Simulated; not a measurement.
## MnAu4: exchange against strain, a fit and a prediction

One exchange coupling of MnAu4 was computed for several values of isotropic strain. Fit a simple law to all rows but one, and predict the row left out.

Main program and level: unnamed code; PBEsol; plane-wave spin-polarised DFT, collinear, PAW, exchange couplings from one run's states; PAW set soft_1.

In doubt: couplings from runs with rigid moments are approximate, which bears on exchange couplings and what follows from them.

### 1. The structure

The structure is tetragonal, space group I4/m (No. 87). Conventional cell: a = 6.531 Å, b = 6.531 Å, c = 4.002 Å, α = 90.00°, β = 90.00°, γ = 90.00°. Nearest to Mn lie 12 Au at 2.86 to 2.93 Å. Nearest to Au lie 9 Au at 2.85 to 2.98 Å and 3 Mn at 2.86 to 2.93 Å. Farther neighbours are not listed.

### 2. The reference run

The input, input.yaml:

```yaml
crystal:
  lattice:
    - [-3.2652766479, 3.2652766479, 2.0010586799]
    - [3.2652766479, -3.2652766479, 2.0010586799]
    - [3.2652766479, 3.2652766479, -2.0010586799]
  atoms:
    - { symbol: Mn, position: [0.0, 0.0, 0.0], spin: 4.0 }
    - { symbol: Au, position: [0.60154496, 0.79538826, 0.39693323] }
    - { symbol: Au, position: [0.79538826, 0.39845504, 0.1938433] }
    - { symbol: Au, position: [0.20461174, 0.60154496, 0.8061567] }
    - { symbol: Au, position: [0.39845504, 0.20461174, 0.60306677] }
magnetization:
  spin_polarized: true
kpoints:
  mp_grid: { grid: [12, 12, 12] }
  band_path:
    path:
      - [0.0, 0.0, 0.0]
      - [-0.5, 0.5, 0.0]
      - [-0.5, 0.5, 0.5]
      - [0.0, 0.0, 0.0]
      - [-0.3438900764, -0.3438900764, 0.3438900764]
      - [-0.6561099236, 0.3438900764, 0.6561099236]
      - [-0.5, 0.5, 0.5]
    npoints: 11
hamiltonian:
  xc: pbesol
  pseudopotentials: { kind: paw, paw: { folder: soft_1 }, xc_functional: pbe }
scf:
  occupations: { method: fermi_dirac, width: 0.1 }
  lower_state_search: "off"
output:
  write_bands: true
  eigenstates:
    nscf_kmesh: { grid: [12, 12, 12] }
    top_band: c92
    exchange_couplings: { magnetic: [{ species: Mn }] }
checkpoint:
  read: ground.run
```

Started as:

```sh
$ dft run input.yaml --threads 4 --pin off --max-ram 8192MiB --backend cpu --events-out ev --progress --plain --runs-dir out
```

Numbers of over 12 decimals in the logs are rounded to 6 here.

The log of the run:

```text
[...]
k-point 0 ↑: bands = [... 42 lower, 16.6078, 16.6787, 17.0549, 17.0549, 19.8512, 20.4068, 20.4068, 21.1099, ... 7 higher]
  k-point 1 ↑: bands = [... 42 lower, 16.5150, 16.6257, 17.0836, 17.1297, 19.2307, 20.3554, 20.4705, 21.8274, ... 7 higher]
  k-point 2 ↑: bands = [... 42 lower, 16.5441, 16.5774, 17.1438, 17.2322, 18.3937, 20.2484, 20.5654, 22.9787, ... 7 higher]
  k-point 241 ↓: bands = [... 42 lower, 17.0323, 17.0323, 20.1827, 20.2501, 20.2501, 20.2597, 20.3914, 20.5053, ... 7 higher]
[key lines of the parts left out:]
SCF converged after 2 iterations
Magnetization: 4.1396 μB (47.5698 up, 43.4302 down)
Free energy (F): -55904.347150 eV
Fermi energy:    18.773515 eV
```

It took 3.7 min on 4 threads of Arm Neoverse V1, shared host; peak memory 3 GiB.

No rotation is typed; constrained moments failed or did not fit here, and the run fell back to rigid ones.

The state is ferromagnetic, the couplings are taken by the formula for rigid moments, and E = −Σ J_ij e_i·e_j over ordered pairs of unit vectors. The series follows the Mn–Mn pairs at 4.00 Å that are the strongest in this run. The other runs scale the cell and the atoms with it by 1 + ε, without relaxing, and converge the same order anew.

### 3. The series

| strain ε (%) | J (meV) | mean-field temperature (K) | largest moment (μB) | cheapest rotation on the mesh | gap |
| --- | --- | --- | --- | --- | --- |
| -4 | 7.371 | 747 | 3.72 | not negative | none |
| -2 | 6.287 | 615 | 3.87 | not negative | none |
| -1 | ? | ? | ? | ? | ? |
| 0 | 5.178 | 488 | 4.00 | not negative | none |
| +1 | 4.665 | 432 | 4.06 | not negative | none |
| +2 | 4.19 | 382 | 4.12 | not negative | none |
| +4 | 3.347 | 299 | 4.22 | not negative | none |

The cheapest rotation is the lowest energy of a small turn of the moments; a negative one marks a state that is not the lowest by its couplings. Wanted: J at strain ε = -1 %.

### 4. The fit

J is a net of several terms, and no law is assured; as a first guess try a power of the distance, |J| ∝ d^(−n), a straight line of ln|J| against ln(1 + ε): ln|J| = a + b ln(1 + ε), with n = −b.

| x = ln(1 + ε) | y = ln\|J\| | x − x̄ | y − ȳ | fit |
| --- | --- | --- | --- | --- |
| -0.04082 | 1.998 | -0.0421 | 0.387 | 2.026 |
| -0.02020 | 1.838 | -0.0215 | 0.228 | 1.823 |
| 0 | 1.644 | -0.00132 | 0.0342 | 1.623 |
| 0.009950 | 1.540 | 0.00863 | -0.0701 | 1.525 |
| 0.01980 | 1.433 | 0.0185 | -0.178 | 1.428 |
| 0.03922 | 1.208 | 0.0379 | -0.402 | 1.236 |

With x̄ = 0.001325 and ȳ = 1.610, least squares gives b = Σ(x − x̄)(y − ȳ)/Σ(x − x̄)² = -9.872 and a = ȳ − b x̄ = 1.623. At x = -0.01005 the line gives y = 1.723, so J = 5.60 meV.

### 5. Summary of results

* J predicted by the fit: 5.60 meV
* J of the withheld run: 5.72 meV
* mean-field temperature of the withheld run: 549 K
* largest moment of the withheld run: 3.93 μB
* its cheapest rotation and gap: not negative, none

In words: The fit predicts 5.60 meV, and the withheld run gave 5.72 meV: a miss of 2.2 %. The line holds the rows used within 3 % of J. The mean exponent is n = 9.9; between neighbouring rows it runs from 7.7 to 12. In 1 of the 7 runs the program gave no Tyablikov temperature (mean unsettled).

What this leaves open: Computed site moments are counted inside spheres whose size follows the cell. Couplings at rigid moments can miss size and sign. Atoms were strained with the cell and not relaxed. Temperatures are mean-field values for classical spins, which lie above the model's own transition. Against total energies, these couplings put the other orders at 80 meV («antiferro q=(0,0,1/2) +−», self-consistent 76), 82 meV («antiferro q=(0,1/2,0) +−», self-consistent 77) and 98 meV («antiferro q=(1/2,1/2,1/2) +−», self-consistent 89) a magnetic atom above «ferro +» (free energies at a smearing of 0.1 eV; pairs out to 11.0 Å, the last 1 Å of which moves the sums by up to 25 meV; q in fractions of the reciprocal vectors of the smallest cell). The cell is a computed entry of a database, at its computed volume; whether it is the phase that this substance takes at low temperature was not checked, so the results belong to this structure alone. Left out of this account: 1 Monte Carlo run that failed a check (kept pairs that miss the full mean field or do not join the spins in all directions, a cold end out of equilibrium, or a doubtful anisotropy). The program's own search for lower states was off in the run that this rests on.

[Logs and program files are shortened in this print: banners, set-up blocks, solver, clock and traceback lines can be left out without a mark of their own.]

[Logs are printed without paths, hosts, clocks, repeated set-up lines and the standing remarks that a program may print on its own settings, such as how far it seeks lower states.]

[Hosts, paths, dates, database ids (printed as entryN), source tags and the programs' standing remarks are cut or masked in the printed files.]

[Where a cell is said to come from a database of computed structures, the database is the Materials Project.]
